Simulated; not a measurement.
# BP (F-43m): V_B-H2, q = −1

One charge state (−1) of a complex in BP (F-43m), run in a cell of 54 host atoms with 1 B taken out and 2 H put in.

Program: an electronic-structure code. Level of theory: plane-wave PAW DFT, r2SCAN; relaxation and single points of a defect supercell at fixed charge in a uniform background. Results are calculated unless marked as measured.

## 1. The structure

The cell holds 55 atoms: 26 B, 27 P and 2 H. Its edges and angles: a = 9.623 Å, b = 9.623 Å, c = 9.623 Å, α = 60.0°, β = 60.0°, γ = 60.0°. It derives from BP (space group F-43m). Nearest the centre at fractional (0.667, 0.333, 0.667): H55 at 0.46 Å, H54 at 0.46 Å, P22 at 1.96 Å, P24 at 1.96 Å, P40 at 1.96 Å, P28 at 1.96 Å, B35 at 3.21 Å, B29 at 3.21 Å. The cell carries charge −1.

Coordinates:

```xyz
55
Lattice="0.0000 6.8046 6.8046 6.8046 0.0000 6.8046 6.8046 6.8046 0.0000" Properties=species:S:1:pos:R:3 pbc="T T T"
B     0.0000    0.0000    0.0000
P     3.4023    3.4023    3.4023
B     2.2682    2.2682    0.0000
P     5.6705    5.6705    3.4023
B     4.5364    4.5364    0.0000
P     7.9386    7.9386    3.4023
B     2.2682    0.0000    2.2682
P     5.6705    3.4023    5.6705
B     4.5364    2.2682    2.2682
P     7.9386    5.6705    5.6705
B     6.8046    4.5364    2.2682
P    10.2068    7.9386    5.6705
B     4.5364    0.0000    4.5364
P     7.9386    3.4023    7.9386
B     6.8046    2.2682    4.5364
P    10.2068    5.6705    7.9386
B     9.0727    4.5364    4.5364
P    12.4750    7.9386    7.9386
B     0.0000    2.2682    2.2682
P     3.4023    5.6705    5.6705
B     2.2682    4.5364    2.2682
P     5.6705    7.9386    5.6705
B     4.5364    6.8046    2.2682
P     7.9386   10.2068    5.6705
B     2.2682    2.2682    4.5364
P     5.6705    5.6705    7.9386
B     4.5364    4.5364    4.5364
P     7.9386    7.9386    7.9386
B     6.8046    6.8046    4.5364
P    10.2068   10.2068    7.9386
B     4.5364    2.2682    6.8046
P     7.9386    5.6705   10.2068
B     6.8046    4.5364    6.8046
P    10.2068    7.9386   10.2068
B     9.0727    6.8046    6.8046
P    12.4750   10.2068   10.2068
B     0.0000    4.5364    4.5364
P     3.4023    7.9386    7.9386
B     2.2682    6.8046    4.5364
P     5.6705   10.2068    7.9386
B     4.5364    9.0727    4.5364
P     7.9386   12.4750    7.9386
B     2.2682    4.5364    6.8046
P     5.6705    7.9386   10.2068
B     4.5364    6.8046    6.8046
P     7.9386   10.2068   10.2068
P    10.2068   12.4750   10.2068
B     4.5364    4.5364    9.0727
P     7.9386    7.9386   12.4750
B     6.8046    6.8046    9.0727
P    10.2068   10.2068   12.4750
B     9.0727    9.0727    9.0727
P    12.4750   12.4750   12.4750
H     6.5373    8.8055    6.5373
H     7.0718    9.3400    6.5373
```

The host's dielectric constants go in as inputs: 9.31 for the electrons alone, 9.42 with the ions, computed on the host (DFPT, PBEsol, on the r2SCAN cell), and a cell off the functional's own equilibrium shifts the ionic part.

The cell's shortest repeat is 9.6 Å.

The run is spin-polarised, with the moment locked to 2 μB.

## 2. Relaxation, r2SCAN

Each atom starts 0.05 Å or so off its site in a random direction: a symmetric start keeps its symmetry, and would miss off-centre moves and Jahn–Teller distortions. Forces are taken on a 2×2×2 shifted mesh. The cell holds 1 electron more than the neutral one, with a uniform background that keeps it neutral on the whole. The moment is locked at 2 μB to get this spin state; other moments, where tried, are runs of their own.

qm1_M2.relax/input.yaml

```yaml
crystal:
  lattice:
    - [0.0, 2.26818541, 2.26818541]
    - [2.26818541, 0.0, 2.26818541]
    - [2.26818541, 2.26818541, 0.0]
  atoms:
    - { symbol: B, position: [0.0, 0.0, 0.0] }
    - { symbol: P, position: [0.75, 0.75, 0.75] }
  supercell: [3, 3, 3]
  defects:
    - { vacancy: 46 }
    - { interstitial: { symbol: H, position: [0.647028, 0.313695, 0.647028] } }
    - { interstitial: { symbol: H, position: [0.647028, 0.313695, 0.725582] } }
total_charge: -1
basis:
  ecutwfc: 500
  xc_grid: 2
hamiltonian:
  xc: r2scan
  pseudopotentials: { kind: paw, paw: { folder: soft_1 } }
kpoints:
  mp_grid: { grid: [2, 2, 2], shift: [0.5, 0.5, 0.5] }
magnetization:
  spin_polarized: true
  initial_magnetization: 2
  spin_locking: { lock_magnetization: hard }
scf:
  occupations: { method: fixed }
  max_iter: 60
output:
  forces: true
  charged_corrections:
    epsilon: 9.31
    static_epsilon: 9.42
    defect_position: [0.666667, 0.333333, 0.666667]
relax:
  f_tol: 0.02
  max_steps: 80
  random_displacement: { amplitude: 0.05, seed: 1521 }
checkpoint:
  write: "../qm1_M2.relax.run"
  compress: false
  write_wavefunctions: true
  write_every: 100000
```

The run is started by

```console
$ dft run input.yaml --threads 4 --pin off --max-ram 7536MiB --backend cpu --events-out ev --progress --plain --runs-dir out
```

Numbers of over 12 decimals in the logs are rounded to 6 here.

Log:

```text
[... repeated set-up lines and file paths are left out, and long positions are rounded to six places ...]
Warning: This run holds its total moment fixed (magnetization.spin_locking.lock_magnetization: hard) and mixes its density by anderson or broyden (scf.mixing.algorithm, typed or taken by auto). [...]
Engine: dft, aarch64-unknown-linux-gnu
Pseudopotentials: kind: paw
Pseudopotential: B, paw, valence charge 3, recommended cutoff 500 eV (meta_gga), soft_1/B.paw
Pseudopotential: P, paw, valence charge 5, recommended cutoff 500 eV (meta_gga), soft_1/P.paw
Pseudopotential: H, paw, valence charge 1, recommended cutoff 500 eV (meta_gga), soft_1/H.paw
Functional definition: r2SCAN
  parameter k0 = 0.174
  parameter k1 = 0.065
  parameter a1 = 4.9479
  exchange = r2scan_x(k0 = k0, k1 = k1, a1 = a1)
  correlation = r2scan_c
Crystal: 55 atoms, lattice volume = 630.129 Å³
Basis set: ecut = 500 eV, 16049 PW (Γ), exchange–correlation on 144×144×144 points (8 copies of the dense FFT grid, shifted against one another)
Bands: 164, of which v1, the nominal top of the filled ones, is band 108 counted from 1 (107 counted from 0)
Symmetry: 1 space group operations
k-points: 4 of 8 (time reversal used)
Non-local potential: B, projectors of the file, l = 0: 2, l = 1: 2, l = 2: 1
Non-local potential: P, projectors of the file, l = 0: 2, l = 1: 2, l = 2: 1
Non-local potential: H, projectors of the file, l = 0: 2, l = 1: 1
PAW form: soft (Blöchl's): semilocal exchange-correlation on the pseudo side does not see the compensation charge
PAW frozen core: B, regenerated for the run's functional (the file was generated under x = pbe(κ = 0.804, μ = 0.219515), c = pbe(β = 0.066725))
PAW frozen core: P, regenerated for the run's functional (the file was generated under x = pbe(κ = 0.804, μ = 0.219515), c = pbe(β = 0.066725))
PAW one-centre angular grid: B, 302 points (default); XC on 223 of its mesh's 2233 points in the sphere
PAW one-centre angular grid: P, 302 points (default); XC on 160 Gauss nodes
PAW one-centre angular grid: H, 302 points (default); XC on 160 Gauss nodes
Initial density: superposition of atomic densities (chi_scale 0.1, normalization cell)
Starting moments: Σ|m| = 2 μB on 55 of 55 sites
Initial wavefunctions: pseudopotential atomic-orbital guess
Functional: x = r2scan, c = r2scan; τ floored in thin density (d = 2e-4 eV/Å³)
SCF iter   1: F=—  HF=-24617.985606 eV  |F-HF|=—  |Δ(HF+E_count)|=         —  Δρ=4.24e-2 (↑4.20e-2 ↓4.24e-2)  dr2=4.76e1  dr2_τ=1.40e0  dr2_m=4.52e-2  M=2.000 μB ∫|m|=2.000 μB  β_m=1.20  ethr=3.10e-3  ⟨swp⟩=5.8  Hψ=4707  notcnv=0  defer=400
preconditioner: auto → Resta (q_TF=auto, 2.282 Å⁻¹)  ε∞=4.4  [insulator: Δε(μ)=0.060 eV  Ē_g=11.750 eV  n_scr=136 (ndim 8)  ℏωp=21.7 eV  f_vac=0.000  ε∞_Penn≈4.4]
spin=Collinear: Resta preconditioning applied to the charge; magnetization (m = ρ↑ − ρ↓) channel mixes plain (no charge-response kernel on spin).
SCF iter   2: F=—  HF=-24611.867250 eV  |F-HF|=—  |Δ(HF+E_count)|=    6.12e0  Δρ=2.92e-2 (↑2.92e-2 ↓2.92e-2)  dr2=2.15e1  dr2_τ=4.80e-2  dr2_m=8.24e-4  M=2.000 μB ∫|m|=2.009 μB  β_m=1.20  ethr=3.10e-3  ⟨swp⟩=2.0  Hψ=2049  notcnv=0  defer=413  κ⁻¹=1.0e0(r=1)
SCF iter   3: F=—  HF=-24608.632997 eV  |F-HF|=—  |Δ(HF+E_count)|=    3.23e0  Δρ=1.03e-2 (↑1.02e-2 ↓1.03e-2)  dr2=2.40e0  dr2_τ=9.88e-3  dr2_m=9.21e-4  M=2.000 μB ∫|m|=2.032 μB  β_m=1.20  ethr=3.10e-3  ⟨swp⟩=2.0  Hψ=1832  notcnv=0  defer=408  κ⁻¹=6.5e-2(r=2)
SCF iter   4: F=—  HF=-24608.550520 eV  |F-HF|=—  |Δ(HF+E_count)|=   8.25e-2  Δρ=5.07e-3 (↑5.03e-3 ↓5.07e-3)  dr2=6.58e-1  dr2_τ=1.97e-3  dr2_m=1.29e-4  M=2.000 μB ∫|m|=2.025 μB  β_m=1.20  ethr=1.11e-3  ⟨swp⟩=3.0  Hψ=1816  notcnv=0  defer=430  κ⁻¹=7.1e-3(r=3)
SCF iter   5: F=—  HF=-24608.522422 eV  |F-HF|=—  |Δ(HF+E_count)|=   2.81e-2  Δρ=1.00e-3 (↑9.44e-4 ↓1.00e-3)  dr2=1.60e-2  dr2_τ=3.90e-4  dr2_m=2.92e-4  M=2.000 μB ∫|m|=2.017 μB  β_m=1.20  ethr=3.05e-4  ⟨swp⟩=3.0  Hψ=1863  notcnv=0  defer=432  κ⁻¹=1.3e-4(r=4)
SCF iter   6: F=—  HF=-24608.527516 eV  |F-HF|=—  |Δ(HF+E_count)|=   5.09e-3  Δρ=6.23e-4 (↑6.23e-4 ↓6.09e-4)  dr2=4.80e-3  dr2_τ=1.25e-4  dr2_m=3.30e-5  M=2.000 μB ∫|m|=2.021 μB  β_m=1.20  ethr=7.39e-6  ⟨swp⟩=3.0  Hψ=1632  notcnv=0  defer=432  κ⁻¹=7.4e-5(r=5)
SCF iter   7: F=—  HF=-24608.529638 eV  |F-HF|=—  |Δ(HF+E_count)|=   2.12e-3  Δρ=2.69e-4 (↑2.61e-4 ↓2.69e-4)  dr2=8.89e-4  dr2_τ=2.13e-5  dr2_m=1.88e-5  M=2.000 μB ∫|m|=2.022 μB  β_m=1.20  ethr=2.22e-6  ⟨swp⟩=2.4  Hψ=2048  notcnv=0  defer=432  κ⁻¹=2.1e-5(r=6)
SCF iter   8: F=—  HF=-24608.530205 eV  |F-HF|=—  |Δ(HF+E_count)|=   5.67e-4  Δρ=1.20e-4 (↑1.20e-4 ↓1.17e-4)  dr2=2.14e-4  dr2_τ=2.65e-6  dr2_m=9.39e-7  M=2.000 μB ∫|m|=2.020 μB  β_m=1.20  ethr=4.12e-7  ⟨swp⟩=2.4  Hψ=1749  notcnv=0  defer=432  κ⁻¹=5.8e-6(r=7)
SCF iter   9: F=—  HF=-24608.530332 eV  |F-HF|=—  |Δ(HF+E_count)|=   1.27e-4  Δρ=2.67e-5 (↑2.58e-5 ↓2.67e-5)  dr2=1.08e-5  dr2_τ=1.94e-7  dr2_m=6.32e-7  M=2.000 μB ∫|m|=2.020 μB  β_m=1.20  ethr=9.89e-8  ⟨swp⟩=2.4  Hψ=1802  notcnv=0  defer=432  κ⁻¹=6.8e-7(r=8)
SCF iter  10: F=—  HF=-24608.530336 eV  |F-HF|=—  |Δ(HF+E_count)|=   3.80e-6  Δρ=1.26e-5 (↑1.23e-5 ↓1.26e-5)  dr2=3.34e-6  dr2_τ=1.18e-7  dr2_m=2.26e-8  M=2.000 μB ∫|m|=2.020 μB  β_m=1.20  ethr=4.63e-9  ⟨swp⟩=4.9  Hψ=3430  notcnv=0  κ⁻¹=1.4e-7(r=8)
SCF iter  11: F=-24608.530334 eV  HF=-24608.530334 eV  |F-HF|=3.18e-7  |Δ(HF+E_count)|=   2.18e-6  Δρ=4.83e-6 (↑4.83e-6 ↓4.54e-6)  dr2=2.52e-7  dr2_τ=3.09e-8  dr2_m=2.17e-8  M=2.000 μB ∫|m|=2.020 μB  ethr=1.55e-9  ⟨swp⟩=4.0  Hψ=3047  notcnv=0
SCF 1 converged in 11 iterations: F = -24608.530334 eV  dr2 = 2.52e-7
  greatest PAW one-centre occupation: 0.786 electrons in one spin orbital (limit 2), on the P atom at site 27 (counted from 0), in its partial waves of l = 0
relax step   1: F+E_penalty+E_count = -24608.53033351 eV  Δ(F+E_penalty+E_count) = +0.000e0 eV  max|allowed force component| = 4.555e0 eV/Å  Δτ_max = 0.0000 Å  (11 SCF iters, dr2 threshold 1.00e-5 eV, accepted)
[... the SCF cycles and remarks between the steps are left out from here to the last step ...]
relax step   2: F+E_penalty+E_count = -24610.61246813 eV  Δ(F+E_penalty+E_count) = -2.082e0 eV  max|allowed force component| = 2.134e0 eV/Å  Δτ_max = 0.1931 Å  (8 SCF iters, dr2 threshold 1.00e-4 eV, accepted)
relax step   3: F+E_penalty+E_count = -24611.34956226 eV  Δ(F+E_penalty+E_count) = -7.371e-1 eV  max|allowed force component| = 1.149e0 eV/Å  Δτ_max = 0.1234 Å  (8 SCF iters, dr2 threshold 1.00e-4 eV, accepted)
[...]
SCF iter   3: F=—  HF=-24611.615829 eV  |F-HF|=—  |Δ(HF+E_count)|=   3.65e-5  Δρ=1.14e-4 (↑1.14e-4 ↓1.13e-4)  dr2=1.76e-4  dr2_τ=1.25e-6  dr2_m=4.03e-7  M=2.000 μB ∫|m|=2.023 μB  β_m=1.20  ethr=5.52e-7  ⟨swp⟩=2.6  Hψ=1603  notcnv=0  defer=430  κ⁻¹=1.6e-1(r=2)
SCF iter   4: F=—  HF=-24611.615847 eV  |F-HF|=—  |Δ(HF+E_count)|=   1.78e-5  Δρ=2.44e-5 (↑2.44e-5 ↓2.38e-5)  dr2=1.51e-5  dr2_τ=4.24e-8  dr2_m=1.21e-7  M=2.000 μB ∫|m|=2.023 μB  β_m=1.20  ethr=8.17e-8  ⟨swp⟩=2.0  Hψ=1583  notcnv=0  defer=423  κ⁻¹=5.5e-3(r=3)
SCF iter   5: F=—  HF=-24611.615644 eV  |F-HF|=—  |Δ(HF+E_count)|=   2.03e-4  Δρ=1.04e-5 (↑1.04e-5 ↓1.04e-5)  dr2=2.34e-6  dr2_τ=2.06e-8  dr2_m=5.42e-8  M=2.000 μB ∫|m|=2.023 μB  β_m=1.20  ethr=7.01e-9  ⟨swp⟩=3.0  Hψ=1705  notcnv=0  defer=418  κ⁻¹=1.6e-3(r=4)
SCF iter   6: F=—  HF=-24611.615645 eV  |F-HF|=—  |Δ(HF+E_count)|=   6.51e-7  Δρ=5.22e-6 (↑5.22e-6 ↓5.22e-6)  dr2=5.51e-7  dr2_τ=5.00e-9  dr2_m=1.16e-8  M=2.000 μB ∫|m|=2.023 μB  β_m=1.20  ethr=1.08e-9  ⟨swp⟩=2.4  Hψ=1746  notcnv=0  defer=418  κ⁻¹=4.1e-4(r=5)
SCF iter   7: F=—  HF=-24611.615645 eV  |F-HF|=—  |Δ(HF+E_count)|=   2.51e-7  Δρ=2.54e-6 (↑2.48e-6 ↓2.54e-6)  dr2=1.33e-7  dr2_τ=1.10e-9  dr2_m=1.27e-9  M=2.000 μB ∫|m|=2.023 μB  β_m=1.20  ethr=2.55e-10  ⟨swp⟩=3.0  Hψ=1734  notcnv=0  defer=418  κ⁻¹=5.5e-5(r=6)
SCF iter   8: F=—  HF=-24611.615645 eV  |F-HF|=—  |Δ(HF+E_count)|=   7.41e-8  Δρ=1.05e-6 (↑1.05e-6 ↓1.03e-6)  dr2=1.72e-8  dr2_τ=2.54e-10  dr2_m=5.65e-10  M=2.000 μB ∫|m|=2.023 μB  β_m=1.20  ethr=4.63e-11  ⟨swp⟩=4.9  Hψ=3427  notcnv=0  κ⁻¹=1.6e-5(r=7)
SCF iter   9: F=-24611.615645 eV  HF=-24611.615645 eV  |F-HF|=2.09e-9  |Δ(HF+E_count)|=   1.32e-8  Δρ=5.23e-7 (↑5.22e-7 ↓5.23e-7)  dr2=5.24e-9  dr2_τ=4.72e-11  dr2_m=4.35e-11  M=2.000 μB ∫|m|=2.023 μB  ethr=7.97e-12  ⟨swp⟩=4.0  Hψ=2928  notcnv=0
SCF 7 converged in 9 iterations: F = -24611.615645 eV  dr2 = 5.24e-9
relax step   7: F+E_penalty+E_count = -24611.61564488 eV  Δ(F+E_penalty+E_count) = -3.784e-3 eV  max|allowed force component| = 1.467e-2 eV/Å  Δτ_max = 0.0224 Å  (9 SCF iters, accepted)
NSCF: frozen V_eff on 4 k-points
the band table was solved once a step of the walk had ended and its energy, with any forces and stress, was formed, with the checks that follow a solve (8043 applications of the Hamiltonian). They found nothing against the state; [...]
iter 1 solved again at ethr=2.43e-12 eV; its pass at ethr=3.10e-3 eV (dr2=5.25e-9 eV) is discarded
SCF iter   1: F=—  HF=-24611.615645 eV  |F-HF|=—  |Δ(HF+E_count)|=         —  Δρ=5.24e-7 (↑5.22e-7 ↓5.24e-7)  dr2=5.25e-9  dr2_τ=4.72e-11  dr2_m=4.42e-11  M=2.000 μB ∫|m|=2.023 μB  β_m=1.20  ethr=2.43e-12  ⟨swp⟩=1.0  Hψ=3656  notcnv=0
SCF iter   2: F=-24611.615645 eV  HF=-24611.615645 eV  |F-HF|=1.48e-9  |Δ(HF+E_count)|=   1.25e-9  Δρ=3.91e-7 (↑3.90e-7 ↓3.91e-7)  dr2=2.95e-9  dr2_τ=2.33e-11  dr2_m=2.79e-12  M=2.000 μB ∫|m|=2.023 μB  ethr=2.43e-12  ⟨swp⟩=2.6  Hψ=2213  notcnv=0
SCF 8 converged in 2 iterations: F = -24611.615645 eV  dr2 = 2.95e-9
NSCF: frozen V_eff on 4 k-points
the band table was solved once a step of the walk had ended and its energy, with any forces and stress, was formed, with the checks that follow a solve (4900 applications of the Hamiltonian). They found nothing against the state; [...]
SCF converged after 2 iterations
Stability not checked: this state was not tested for a lower state beside it, because the mixer in use, unlike msr1, does not test its closes by its own steps (another_mixer; see scf.mixing.algorithm and scf.lower_state_search)
Magnetization: 2.0000 μB (109.0000 up, 107.0000 down)
Absolute magnetization: 2.0244 μB (∫|ρ↑−ρ↓|, with the PAW one-centre terms)
Spin contamination: 0.0052 ħ² per cell (⟨S²⟩ above its minimum at these occupations)
Per-site moments (μB) at R_I (Å): [(0.00623243, 0.809328), (0.017635, 0.806227), (0.00637061, 0.809082), [... 52 left out ...]
Free energy (F): -24611.615645 eV
Harris-Foulkes:  -24611.615645 eV  (|F-HF|=1.48e-9)
Internal energy: -24611.615645 eV  (E = F + TS)
E sigma→0 (E₀):  -24611.615645 eV
Fermi energy:    10.086907 (↑ 10.761350, ↓ 9.247153) eV
--- Per-component energies (eV) ---
  E_band       = 492.955523
  E_kinetic    = 3261.573660
  E_local      = -1682.895853  (includes V_loc(G=0)·N_el)
  E_nonlocal   = 1047.594573
  E_hartree    = 477.142900
  E_xc         = -2739.582926
  E_vxc        = -2945.341510  (∫ρ·V_xc dr)
  E_paw        = -17354.745974  (= ΣΔE_a)
  E_vpaw       = -276.298216  (= ΣTr[D̂ρ^β])
  E_aug_tail   = -0.000146  (compensation charges beyond the density's cutoff)
  E_vtau       = 134.037197  (kinetic-family band-sum trace: ∫τ·v_τ [+ j·A + Jᵃ·Aᵃ] dr)
  E_ewald      = -7617.769640
  E_core_change = -2.932238  (= ΣΔE_core)
  E_smearing   = -0.000000  (= −TS)
  E_closure    = 0.000000  (closes the sum)
  E_deformation_potential = -16.129116  (in the stress; not in F)
  Σ components = -24611.615645   (vs F -24611.615645, Δ=0.00e0)
--- Forces (eV/Å), atoms counted from 1 ---
  atom   1  B     -0.00039777     0.00062525     0.00202017
  atom   2  P     -0.00248993    -0.00230477     0.00501896
  [... 19 atoms left out ...]
  atom  22  P      0.00847874     0.00410315    -0.00764835
  [... 1 atom left out ...]
  atom  24  P     -0.01119729    -0.01101816     0.00673059
  [... 3 atoms left out ...]
  atom  28  P      0.00504078    -0.00271629     0.00037239
  atom  29  B      0.00224605     0.00256823    -0.00146008
  [... 5 atoms left out ...]
  atom  35  B      0.00403037    -0.00164719     0.00202003
  [... 4 atoms left out ...]
  atom  40  P     -0.00714193     0.00355097     0.00451899
  atom  41  B     -0.00160055     0.00168186    -0.00299394
  [... 3 atoms left out ...]
  atom  45  B     -0.00042513    -0.00190296    -0.00448769
  [... 8 atoms left out ...]
  atom  54  H      0.00751847     0.00670138     0.00264865
  atom  55  H     -0.00634940    -0.00582091    -0.01470592
  max |Σ_I F_I| component: 2.98e-3 eV/Å
--- Charged-cell corrections in eV (Makov–Payne, q = -1.000 e, ε = 9.420) ---
  F (periodic)     = -24611.615645  (uncorrected; the corrections below are reported, never added to it)
  E_corr1          = +0.257494  (monopole, q²α_M/2εL)
  F Makov-Payne    = -24611.358151  (F + E_corr1; no measured alignment; for a localised charge, not one spread in a band: unchecked)
  no potential alignment in this run, which stands beside a crystal: run the host's input off dft write-host-input, and read the two finished runs by dft place-levels (neither reads a slab, a wire or a sheet, whose cell leaves a vacuum)
--- Band table (eV; the first three rows and the last of 8) ---
  k-point 0 ↑: bands = ["-7.1025", "-6.0798", "-5.4671", "-5.4004", [... 156 left out ...] "15.6538", "15.6591", "16.6576", "16.6591"]
  k-point 1 ↑: bands = ["-6.7617", "-6.4112", "-6.0565", "-5.7350", [... 156 left out ...] "15.6398", "15.6677", "15.7116", "15.7427"]
  [... further k-points left out ...]
--- Relaxed structure (7 steps of the walk, 6 accepted, 0 SCFs on fresh bases) ---
  F+E_penalty+E_count = -24611.61564488 eV   max|allowed force component| = 1.467e-2 eV/Å
  atoms:
    - { symbol: B, position: [-0.000174, 0.000352, -0.000238] }
    - { symbol: P, position: [0.248610, 0.250134, 0.250091] }
    [... 19 atoms left out ...]
    - { symbol: P, position: [0.576376, 0.243181, 0.573569] }
    [... 1 atom left out ...]
    - { symbol: P, position: [0.576968, 0.244030, 0.938115] }
    [... 3 atoms left out ...]
    - { symbol: P, position: [0.584282, 0.591360, 0.578407] }
    - { symbol: B, position: [0.330961, 0.333696, 0.665955] }
    [... 5 atoms left out ...]
    - { symbol: B, position: [0.335677, 0.665536, 0.665590] }
    [... 4 atoms left out ...]
    - { symbol: P, position: [0.924341, 0.251281, 0.578459] }
    - { symbol: B, position: [0.666733, -0.002186, 0.665967] }
    [... 3 atoms left out ...]
    - { symbol: B, position: [0.666258, 0.333182, 0.328894] }
    [... 8 atoms left out ...]
    - { symbol: H, position: [0.645914, 0.311892, 0.611955] }
    - { symbol: H, position: [0.648402, 0.316322, 0.761069] }
```

Wall time 7.5 min (4 threads of Arm Neoverse V1, shared host); peak memory 3.5 GiB.

The steps of the relaxation:

```csv
step,energy less that of the first step (eV),largest force component (eV/Å)
1,0.0000,4.5551
2,-2.0821,2.1340
3,-2.8192,1.1488
4,-3.0418,0.4360
5,-3.0815,0.1396
6,-3.0797,0.2736
7,-3.0853,0.0147
```

Relaxation step 6 was tried and not accepted.

The atoms that moved most (Å, from the sites as typed, ahead of the random displacement, the mean shift of all atoms taken out):

| atom | dx | dy | dz | length |
| --- | --- | --- | --- | --- |
| H55 | 0.261 | 0.255 | 0.029 | 0.366 |
| H54 | -0.249 | -0.242 | -0.018 | 0.348 |
| P22 | -0.111 | -0.110 | -0.092 | 0.181 |
| P24 | 0.107 | 0.107 | -0.083 | 0.172 |
| P28 | 0.023 | -0.023 | 0.062 | 0.070 |
| P40 | -0.022 | 0.023 | 0.062 | 0.070 |
| B43 | 0.033 | 0.033 | -0.002 | 0.047 |
| B45 | -0.029 | -0.029 | -0.002 | 0.041 |

The largest force component ends at 0.0147 eV/Å, within the tolerance of 0.02 eV/Å. The energy fell by 3.09 eV, counted from the randomly displaced start.

Neighbours of the ideal centre at the end:

| atom | distance (Å) |
| --- | --- |
| H55 | 0.777 |
| H54 | 0.784 |
| P40 | 2.025 |
| P28 | 2.028 |
| P24 | 2.133 |
| P22 | 2.149 |
| B5 | 3.188 |
| B35 | 3.191 |
| B11 | 3.209 |
| B52 | 3.210 |
| B9 | 3.210 |
| B50 | 3.212 |
| B37 | 3.223 |
| B25 | 3.225 |
| B41 | 3.232 |
| B29 | 3.232 |

Neighbours of the added atoms: H54: P22 1.40, H55 1.47, P40 2.32 Å; H55: P24 1.41, H54 1.47, P28 2.30 Å.

[end of part 1 of 2]

[Logs are printed without paths, hosts, clocks, repeated set-up lines and the standing remarks that a program may print on its own settings, such as how far it seeks lower states.]

[Hosts, paths, dates, database ids (printed as entryN), source tags and the programs' standing remarks are cut or masked in the printed files.]

[A defect's name tells the site on which it was built; relaxed atoms can leave that site.]

[For some hosts the program warned that the k-mesh of the response run may be too coarse for force constants and the static dielectric constant; such warnings are not shown here.]
